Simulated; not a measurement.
# Pb2O3 (P2_1/c) as a reference phase

Aim: the relaxed structure and energy per atom of Pb2O3 (P2_1/c), a reference for formation energies.

Calculated with an electronic-structure code; plane-wave PAW DFT, PBEsol; relaxation of a reference phase for chemical potentials; PAW set soft_1.

## (1) Starting point

It takes space group P2_1/c (No. 14, monoclinic). Conventional cell: a = 7.601 Å, b = 5.681 Å, c = 7.851 Å, α = 90.00°, β = 112.93°, γ = 90.00°. Nearest to Pb lie 6 O at 2.12 to 2.23 Å. Pb has 4 O at 2.28 to 2.71 Å nearest. Nearest to O lie 3 Pb at 2.12 to 2.46 Å. Nearest to O lie 4 Pb at 2.20 to 2.71 Å. O has 3 Pb at 2.22 to 2.23 Å nearest. Farther neighbours and most contacts between anions are not listed.

## (2) Reference phase

Lattice and positions are set free, within the symmetry that the program keeps.

pbesol/input.yaml

```yaml
crystal:
  lattice:
    - [7.6006716, 0.0, 0.0]
    - [0.0, 5.6809723, 0.0]
    - [-3.0583115, 0.0, 7.2304211]
  atoms:
    - { symbol: Pb, position: [0.08860114, 0.75435687, 0.11706189] }
    - { symbol: Pb, position: [0.91139886, 0.25435687, 0.38293811] }
    - { symbol: Pb, position: [0.91139886, 0.24564313, 0.88293811] }
    - { symbol: Pb, position: [0.08860114, 0.74564313, 0.61706189] }
    - { symbol: Pb, position: [0.61225745, 0.74169656, 0.1461472] }
    - { symbol: Pb, position: [0.38774255, 0.24169656, 0.3538528] }
    - { symbol: Pb, position: [0.38774255, 0.25830344, 0.8538528] }
    - { symbol: Pb, position: [0.61225745, 0.75830344, 0.6461472] }
    - { symbol: O, position: [0.36872257, 0.62692466, 0.26513309] }
    - { symbol: O, position: [0.63127743, 0.12692466, 0.23486691] }
    - { symbol: O, position: [0.63127743, 0.37307534, 0.73486691] }
    - { symbol: O, position: [0.36872257, 0.87307534, 0.76513309] }
    - { symbol: O, position: [0.8094494, 0.90880329, 0.94956916] }
    - { symbol: O, position: [0.1905506, 0.40880329, 0.55043084] }
    - { symbol: O, position: [0.1905506, 0.09119671, 0.05043084] }
    - { symbol: O, position: [0.8094494, 0.59119671, 0.44956916] }
    - { symbol: O, position: [0.93369731, 0.43250456, 0.14039835] }
    - { symbol: O, position: [0.06630269, 0.93250456, 0.35960165] }
    - { symbol: O, position: [0.06630269, 0.56749544, 0.85960165] }
    - { symbol: O, position: [0.93369731, 0.06749544, 0.64039835] }
basis:
  ecutwfc: 420
  xc_grid: 2
hamiltonian:
  xc: pbesol
  pseudopotentials: { kind: paw, paw: { folder: soft_1 }, xc_functional: pbe }
kpoints:
  mp_grid: { grid: [4, 5, 4] }
scf:
  occupations: { method: fermi_dirac, width: 0.01 }
  max_iter: 150
output:
  forces: true
  stress: true
relax:
  f_tol: 0.01
  max_steps: 60
  cell: {}
checkpoint:
  write: "../pbesol.run"
  compress: false
  write_wavefunctions: false
  write_every: 100000
```

Command:

```sh
$ dft run input.yaml --threads 4 --pin off --max-ram 15073MiB --backend cpu --events-out ev --progress --plain --runs-dir out
```

Numbers of over 12 decimals in the logs are rounded to 6 here.

The log of the run:

```text
[... repeated set-up lines and file paths are left out, and long positions are rounded to six places ...]
Engine: dft, aarch64-unknown-linux-gnu
Pseudopotentials: kind: paw
Pseudopotential: Pb, paw, valence charge 14, recommended cutoff 420 eV (normal), soft_1/Pb.paw
Pseudopotential: O, paw, valence charge 6, recommended cutoff 420 eV (normal), soft_1/O.paw
Functional definition: PBEsol
  exchange = pbesol_x
  correlation = pbesol_c
Crystal: 20 atoms, lattice volume = 312.204 Å³
Basis set: ecut = 420 eV, 6111 PW (Γ), exchange–correlation on 108×80×108 points (8 copies of the dense FFT grid, shifted against one another)
Bands: 112, of which v1, the nominal top of the filled ones, is band 92 counted from 1 (91 counted from 0)
Symmetry: 4 space group operations
Space group: P21/c (ITA 14), of the structure as read, at distance tolerance 6.8e-5 Å
k-points: 30 of 80
Non-local potential: Pb, projectors of the file, l = 0: 2, l = 1: 2, l = 2: 2, l = 3: 1
Non-local potential: O, projectors of the file, l = 0: 2, l = 1: 2, l = 2: 1
PAW form: soft (Blöchl's): semilocal exchange-correlation on the pseudo side does not see the compensation charge
PAW frozen core: Pb, regenerated for the run's functional, and the local potential with it (the file was generated under x = pbe(κ = 0.804, μ = 0.219515), c = pbe(β = 0.066725))
PAW frozen core: O, regenerated for the run's functional, and the local potential with it (the file was generated under x = pbe(κ = 0.804, μ = 0.219515), c = pbe(β = 0.066725))
PAW one-centre angular grid: Pb, 590 points (default); XC on 64 Gauss nodes
PAW one-centre angular grid: O, 110 points (default); XC on 64 Gauss nodes
Initial density: superposition of atomic densities (chi_scale 0.1, normalization cell, long waves kept (reshape's long-wave potential 0.20 eV rms))
Initial wavefunctions: pseudopotential atomic-orbital guess
Functional: x = pbesol(κ = 0.804, μ = 0.123457), c = pbesol(β = 0.046)
SCF iter   1: F=—  HF=-100778.600539 eV  |F-HF|=—  |Δ(HF+E_count)|=         —  Δρ=5.50e-2  dr2=8.78e0  ethr=3.10e-3  ⟨swp⟩=6.9  Hψ=15424  notcnv=0  defer=56
preconditioner: auto → Resta (q_TF=auto, 2.498 Å⁻¹)  ε∞=4.3  [insulator: Δε(μ)=1.411 eV  Ē_g=15.634 eV  σ=0.010 eV  W_gap=1.00  n_scr=78 (ndim 8)  ℏωp=28.5 eV  f_vac=0.000  D(μ)=0.00/eV (n_scr^D=0)  ε∞_Penn≈4.3]
SCF iter   2: F=—  HF=-100777.220436 eV  |F-HF|=—  |Δ(HF+E_count)|=    1.38e0  Δρ=3.00e-2  dr2=2.60e0  ethr=3.10e-3  ⟨swp⟩=2.1  Hψ=4101  notcnv=0  defer=450
SCF iter   3: F=—  HF=-100776.715380 eV  |F-HF|=—  |Δ(HF+E_count)|=   5.05e-1  Δρ=3.75e-3  dr2=4.51e-2  ethr=1.41e-3  ⟨swp⟩=2.9  Hψ=4285  notcnv=0  defer=450
SCF iter   4: F=—  HF=-100776.727320 eV  |F-HF|=—  |Δ(HF+E_count)|=   1.19e-2  Δρ=1.02e-3  dr2=2.96e-3  ethr=2.45e-5  ⟨swp⟩=3.6  Hψ=7043  notcnv=0  defer=458
SCF iter   5: F=—  HF=-100776.729176 eV  |F-HF|=—  |Δ(HF+E_count)|=   1.86e-3  Δρ=2.87e-4  dr2=2.52e-4  ethr=1.61e-6  ⟨swp⟩=2.6  Hψ=5529  notcnv=0  defer=458
SCF iter   6: F=—  HF=-100776.729188 eV  |F-HF|=—  |Δ(HF+E_count)|=   1.19e-5  Δρ=7.18e-5  dr2=2.17e-5  ethr=1.37e-7  ⟨swp⟩=2.1  Hψ=4839  notcnv=0  defer=458
SCF iter   7: F=—  HF=-100776.729048 eV  |F-HF|=—  |Δ(HF+E_count)|=   1.39e-4  Δρ=2.05e-5  dr2=1.51e-6  ethr=1.18e-8  ⟨swp⟩=2.0  Hψ=5417  notcnv=0  defer=458
SCF iter   8: F=—  HF=-100776.729049 eV  |F-HF|=—  |Δ(HF+E_count)|=   3.94e-7  Δρ=5.94e-6  dr2=1.23e-7  ethr=8.22e-10  ⟨swp⟩=3.1  Hψ=6793  notcnv=0  defer=458
SCF iter   9: F=-100776.729049 eV  HF=-100776.729049 eV  |F-HF|=3.35e-10  |Δ(HF+E_count)|=   2.58e-8  Δρ=1.38e-6  dr2=7.34e-9  ethr=5.43e-11  ⟨swp⟩=4.3  Hψ=10262  notcnv=0
SCF 1 converged in 9 iterations: F = -100776.729049 eV  dr2 = 7.34e-9
  greatest PAW one-centre occupation: 0.987 electrons in one spin orbital (limit 2), on the Pb atom at site 3 (counted from 0), in its partial waves of l = 2
relax step   1: F+E_penalty+E_count = -100776.72904867 eV  Δ(F+E_penalty+E_count) = +0.000e0 eV  max|allowed force component| = 1.160e-1 eV/Å  Δτ_max = 0.0000 Å  P = -0.669 GPa  Ω = 312.204 Å³  (9 SCF iters, dr2 threshold 1.00e-7 eV, accepted)
[... the SCF cycles and remarks between the steps are left out from here to the last step ...]
relax step   2: F+E_penalty+E_count = -100776.73087353 eV  Δ(F+E_penalty+E_count) = -1.825e-3 eV  max|allowed force component| = 1.318e-1 eV/Å  Δτ_max = 0.0428 Å  P = +1.212 GPa  Ω = 305.588 Å³  energy of the carried Pulay correction = +1.321e-2 eV  (6 SCF iters, dr2 threshold 1.82e-6 eV, rejected (line search))
relax step   3: F+E_penalty+E_count = -100776.74854021 eV  Δ(F+E_penalty+E_count) = -1.949e-2 eV  max|allowed force component| = 2.471e-2 eV/Å  Δτ_max = 0.0193 Å  P = +0.080 GPa  Ω = 309.236 Å³  energy of the carried Pulay correction = +5.892e-3 eV  (8 SCF iters, accepted)
relax step   4: F+E_penalty+E_count = -100776.75003108 eV  Δ(F+E_penalty+E_count) = -1.491e-3 eV  max|allowed force component| = 2.708e-2 eV/Å  Δτ_max = 0.0126 Å  P = +0.003 GPa  Ω = 309.023 Å³  energy of the carried Pulay correction = +6.316e-3 eV  (6 SCF iters, dr2 threshold 5.10e-8 eV, accepted)
relax step   5: F+E_penalty+E_count = -100776.75124991 eV  Δ(F+E_penalty+E_count) = -1.219e-3 eV  max|allowed force component| = 1.427e-2 eV/Å  Δτ_max = 0.0123 Å  P = +0.024 GPa  Ω = 308.690 Å³  energy of the carried Pulay correction = +6.981e-3 eV  (6 SCF iters, dr2 threshold 4.58e-8 eV, accepted)
relax step   6: F+E_penalty+E_count = -100776.75126184 eV  Δ(F+E_penalty+E_count) = -1.193e-5 eV  max|allowed force component| = 1.543e-2 eV/Å  Δτ_max = 0.0096 Å  P = -0.003 GPa  Ω = 308.751 Å³  energy of the carried Pulay correction = +6.859e-3 eV  (6 SCF iters, dr2 threshold 2.02e-8 eV, accepted)
relax step   7: F+E_penalty+E_count = -100776.75146095 eV  Δ(F+E_penalty+E_count) = -1.991e-4 eV  max|allowed force component| = 3.363e-3 eV/Å  Δτ_max = 0.0055 Å  P = +0.007 GPa  Ω = 308.803 Å³  energy of the carried Pulay correction = +6.756e-3 eV  (6 SCF iters, dr2 threshold 1.49e-8 eV, accepted)
Initial wavefunctions: pseudopotential atomic-orbital guess (no wavefunctions were taken with the density)
iter 1 solved again at ethr=5.85e-8 eV; its pass at ethr=3.10e-3 eV (dr2=1.08e-4 eV) is discarded
SCF iter   1: F=—  HF=-100776.745095 eV  |F-HF|=—  |Δ(HF+E_count)|=         —  Δρ=6.75e-5  dr2=2.06e-6  ethr=5.85e-8  ⟨swp⟩=5.5  Hψ=28467  notcnv=0
SCF iter   2: F=—  HF=-100776.744969 eV  |F-HF|=—  |Δ(HF+E_count)|=   1.26e-4  Δρ=3.23e-5  dr2=4.03e-7  ethr=1.12e-9  ⟨swp⟩=2.3  Hψ=5856  notcnv=0
SCF iter   3: F=—  HF=-100776.744970 eV  |F-HF|=—  |Δ(HF+E_count)|=   7.01e-7  Δρ=5.08e-6  dr2=1.18e-8  ethr=2.19e-10  ⟨swp⟩=2.1  Hψ=5865  notcnv=0
iter 4 did not close the SCF: its close was put off for the readings that it lacked (scf_convergence_deferred on its scf_iter line)
SCF iter   4: F=-100776.744970 eV  HF=-100776.744970 eV  |F-HF|=5.82e-11  |Δ(HF+E_count)|=   1.91e-8  Δρ=1.87e-7  dr2=4.53e-11  ethr=6.40e-12  ⟨swp⟩=2.0  Hψ=5338  notcnv=0
iter 5 did not close the SCF: its close was put off for the readings that it lacked (scf_convergence_deferred on its scf_iter line)
SCF iter   5: F=-100776.744970 eV  HF=-100776.744970 eV  |F-HF|=5.82e-11  |Δ(HF+E_count)|=  5.82e-11  Δρ=5.46e-8  dr2=8.01e-12  ethr=1.00e-12  ⟨swp⟩=1.0  Hψ=3360  notcnv=0
iter 6 did not close the SCF: its close was put off for the readings that it lacked (scf_convergence_deferred on its scf_iter line)
SCF iter   6: F=-100776.744970 eV  HF=-100776.744970 eV  |F-HF|=1.46e-11  |Δ(HF+E_count)|=  2.91e-11  Δρ=1.25e-8  dr2=7.30e-13  ethr=1.00e-12  ⟨swp⟩=1.0  Hψ=3361  notcnv=0
iter 7 did not close the SCF: its close was put off for the readings that it lacked (scf_convergence_deferred on its scf_iter line)
SCF iter   7: F=-100776.744970 eV  HF=-100776.744970 eV  |F-HF|=1.46e-11  |Δ(HF+E_count)|=    0.00e0  Δρ=2.74e-9  dr2=2.84e-14  ethr=1.00e-12  ⟨swp⟩=1.0  Hψ=3360  notcnv=0
SCF iter   8: F=-100776.744970 eV  HF=-100776.744970 eV  |F-HF|=2.91e-11  |Δ(HF+E_count)|=  2.91e-11  Δρ=8.20e-10  dr2=1.54e-15  ethr=1.00e-12  ⟨swp⟩=2.8  Hψ=8148  notcnv=0
SCF 8 converged in 8 iterations: F = -100776.744970 eV  dr2 = 1.54e-15
relax step   8: F+E_penalty+E_count = -100776.74496985 eV  Δ(F+E_penalty+E_count) = +6.491e-3 eV  max|allowed force component| = 3.318e-3 eV/Å  Δτ_max = 0.0000 Å  P = -0.030 GPa  Ω = 308.803 Å³  stress off target by 3.31e-2 GPa  SCF on the basis re-selected at this cell (its energy is not comparable with the rows above)  (8 SCF iters)
basis re-selected at this cell: Δ(F+E_penalty+E_count) = +6.491e-3 eV, ΔP = -0.037 GPa vs the last step (what re-selecting the basis moved, of the pressure what is left beyond the Pulay correction that the steps carried, after the strain that the cell walked [...]
SCF converged after 8 iterations
Free energy (F): -100776.744970 eV
Harris-Foulkes:  -100776.744970 eV  (|F-HF|=2.91e-11)
Internal energy: -100776.744970 eV  (E = F + TS)
E sigma→0 (E₀):  -100776.744970 eV
Fermi energy:    9.774827 eV
--- Per-component energies (eV) ---
  E_band       = -208.533574
  E_kinetic    = 4354.585196
  E_local      = -11560.665097  (includes V_loc(G=0)·N_el)
  E_nonlocal   = 3120.798781
  E_hartree    = 4391.346936
  E_xc         = -2461.627870
  E_vxc        = -2169.861358  (∫ρ·V_xc dr)
  E_paw        = -83862.056669  (= ΣΔE_a)
  E_vpaw       = -2736.093831  (= ΣTr[D̂ρ^β])
  E_aug_tail   = 0.008865  (compensation charges beyond the density's cutoff)
  E_ewald      = -14760.055928
  E_core_change = 0.920816  (= ΣΔE_core)
  E_smearing   = -0.000000  (= −TS)
  E_closure    = 0.000000  (closes the sum)
  Σ components = -100776.744970   (vs F -100776.744970, Δ=0.00e0)
--- Forces (eV/Å), atoms counted from 1 ---
  atom   1  Pb    -0.00058040     0.00204015    -0.00331799
  atom   2  Pb     0.00058040     0.00204015     0.00331799
  atom   3  Pb     0.00058040    -0.00204015     0.00331799
  atom   4  Pb    -0.00058040    -0.00204015    -0.00331799
  atom   5  Pb    -0.00029661    -0.00042976     0.00016925
  atom   6  Pb     0.00029661    -0.00042976    -0.00016925
  atom   7  Pb     0.00029661     0.00042976    -0.00016925
  atom   8  Pb    -0.00029661     0.00042976     0.00016925
  atom   9  O      0.00096581    -0.00088557     0.00084904
  atom  10  O     -0.00096581    -0.00088557    -0.00084904
  atom  11  O     -0.00096581     0.00088557    -0.00084904
  atom  12  O      0.00096581     0.00088557     0.00084904
  atom  13  O     -0.00181089    -0.00041675    -0.00167813
  atom  14  O      0.00181089    -0.00041675     0.00167813
  atom  15  O      0.00181089     0.00041675     0.00167813
  atom  16  O     -0.00181089     0.00041675    -0.00167813
  atom  17  O      0.00044854     0.00001084    -0.00215145
  atom  18  O     -0.00044854     0.00001084     0.00215145
  atom  19  O     -0.00044854    -0.00001084     0.00215145
  atom  20  O      0.00044854    -0.00001084    -0.00215145
  max |Σ_I F_I| component: 7.59e-19 eV/Å
--- Stress (GPa, compression-positive) ---
       -0.027413      -0.000000       0.001570
       -0.000000      -0.033105      -0.000000
        0.001570      -0.000000      -0.030851
  P = ⅓ Tr σ = -0.0305 GPa (-0.305 kbar)
--- Relaxed structure (7 steps of the walk, 6 accepted, 1 SCFs on fresh bases) ---
  F+E_penalty+E_count = -100776.74496985 eV   max|allowed force component| = 3.318e-3 eV/Å   (the final SCF, on the basis selected at the relaxed cell)
  cell:  # Å, volume = 308.8028 Å³
    - [7.568128, 1.0450040537369924e-18, 0.00470628]
    - [7.810676996842707e-19, 5.668650, -5.652134666059984e-18]
    - [-3.040740, -7.614200491304018e-18, 7.196130]
  atoms:
    - { symbol: Pb, position: [0.090199, 0.754237, 0.117044] }
    - { symbol: Pb, position: [0.909801, 0.254237, 0.382956] }
    - { symbol: Pb, position: [0.909801, 0.245763, 0.882956] }
    - { symbol: Pb, position: [0.090199, 0.745763, 0.617044] }
    - { symbol: Pb, position: [0.612026, 0.740793, 0.143282] }
    - { symbol: Pb, position: [0.387974, 0.240793, 0.356718] }
    - { symbol: Pb, position: [0.387974, 0.259207, 0.856718] }
    - { symbol: Pb, position: [0.612026, 0.759207, 0.643282] }
    - { symbol: O, position: [0.371595, 0.627874, 0.268477] }
    - { symbol: O, position: [0.628405, 0.127874, 0.231523] }
    - { symbol: O, position: [0.628405, 0.372126, 0.731523] }
    - { symbol: O, position: [0.371595, 0.872126, 0.768477] }
    - { symbol: O, position: [0.808854, 0.907222, 0.950081] }
    - { symbol: O, position: [0.191146, 0.407222, 0.549919] }
    - { symbol: O, position: [0.191146, 0.092778, 0.049919] }
    - { symbol: O, position: [0.808854, 0.592778, 0.450081] }
    - { symbol: O, position: [0.929135, 0.435738, 0.138837] }
    - { symbol: O, position: [0.070865, 0.935738, 0.361163] }
    - { symbol: O, position: [0.070865, 0.564262, 0.861163] }
    - { symbol: O, position: [0.929135, 0.064262, 0.638837] }
```

Wall time 2.5 min (4 threads of Arm Neoverse V1, shared host); peak memory 1.4 GiB; 10 min of CPU time.

The steps of the relaxation:

```
step  energy less that of the first step (eV)  largest force component (eV/Å)  pressure (GPa)  volume (Å³)
   1                                   0.0000                          0.1160           -0.67       312.20
   2                                  -0.0018                          0.1318            1.21       305.59
   3                                  -0.0195                          0.0247            0.08       309.24
   4                                  -0.0210                          0.0271            0.00       309.02
   5                                  -0.0222                          0.0143            0.02       308.69
   6                                  -0.0222                          0.0154            0.00       308.75
   7                                  -0.0224                          0.0034            0.01       308.80
  8*                                  -0.0159                          0.0033           -0.03       308.80
```

Relaxation steps marked * repeat the geometry before them on a plane-wave basis chosen anew for their cell, so energy and pressure can jump there. Relaxation step 2 was tried and not accepted.

Forces are held to the 4 operations that the run works with; a distortion that breaks them can't arise in this run.

```
     cell as run  before   after  change
           a (Å)   7.601   7.568  -0.4 %
           b (Å)   5.681   5.669  -0.2 %
           c (Å)   7.851   7.812  -0.5 %
           β (°)  112.93  112.87  -0.0 %
volume (Å³/atom)   15.61   15.44  -1.1 %
```

The atoms that moved most (Å, as changes of fractional coordinates times the final cell):

```
atom      dx      dy      dz  length
 O19   0.030  -0.018   0.011   0.037
 O20  -0.030  -0.018  -0.011   0.037
 O18   0.030   0.018   0.011   0.037
 O17  -0.030   0.018  -0.011   0.037
 O12   0.012  -0.005   0.024   0.027
 O11  -0.012  -0.005  -0.024   0.027
  O9   0.012   0.005   0.024   0.027
 O10  -0.012   0.005  -0.024   0.027
```

Final coordinates:

```
Pb O
1.0
     7.56813    0.00000    0.00471
     0.00000    5.66865    0.00000
    -3.04074    0.00000    7.19613
Pb O
8 12
Direct
  0.09020 0.75424 0.11704
  0.90980 0.25424 0.38296
  0.90980 0.24576 0.88296
  0.09020 0.74576 0.61704
  0.61203 0.74079 0.14328
  0.38797 0.24079 0.35672
  0.38797 0.25921 0.85672
  0.61203 0.75921 0.64328
  0.37159 0.62787 0.26848
  0.62841 0.12787 0.23152
  0.62841 0.37213 0.73152
  0.37159 0.87213 0.76848
  0.80885 0.90722 0.95008
  0.19115 0.40722 0.54992
  0.19115 0.09278 0.04992
  0.80885 0.59278 0.45008
  0.92913 0.43574 0.13884
  0.07087 0.93574 0.36116
  0.07087 0.56426 0.86116
  0.92913 0.06426 0.63884
```

Numbers from this step:

- energy per atom on the program's zero: -5038.8372 eV

The relaxation ends with a largest force component of 0.0033 eV/Å and a pressure of -0.03 GPa.

## (3) What came out

```
formation energy from Pb (fcc) and O (O2 molecule) : -0.997 eV/atom
volume per atom, start and end                     : 15.61 and 15.44 Å³
cell vectors at the end, lengths                   : 7.568, 5.669, 7.812 Å
```

The cell shrank by 1.1 % in volume. From the first step to the last the energy fell by 0.016 eV, across changes of basis, and the largest move was 0.037 Å (O19 and 3 other atoms alike). The energy per atom is on the program's own zero and has a meaning only in differences between runs alike.

[Logs are printed without paths, hosts, clocks, repeated set-up lines and the standing remarks that a program may print on its own settings, such as how far it seeks lower states.]

[Elemental Th, Pa, Ac and Ra were run at their measured lattice, without relaxation.]

[Hosts, paths, dates, database ids (printed as entryN), source tags and the programs' standing remarks are cut or masked in the printed files.]
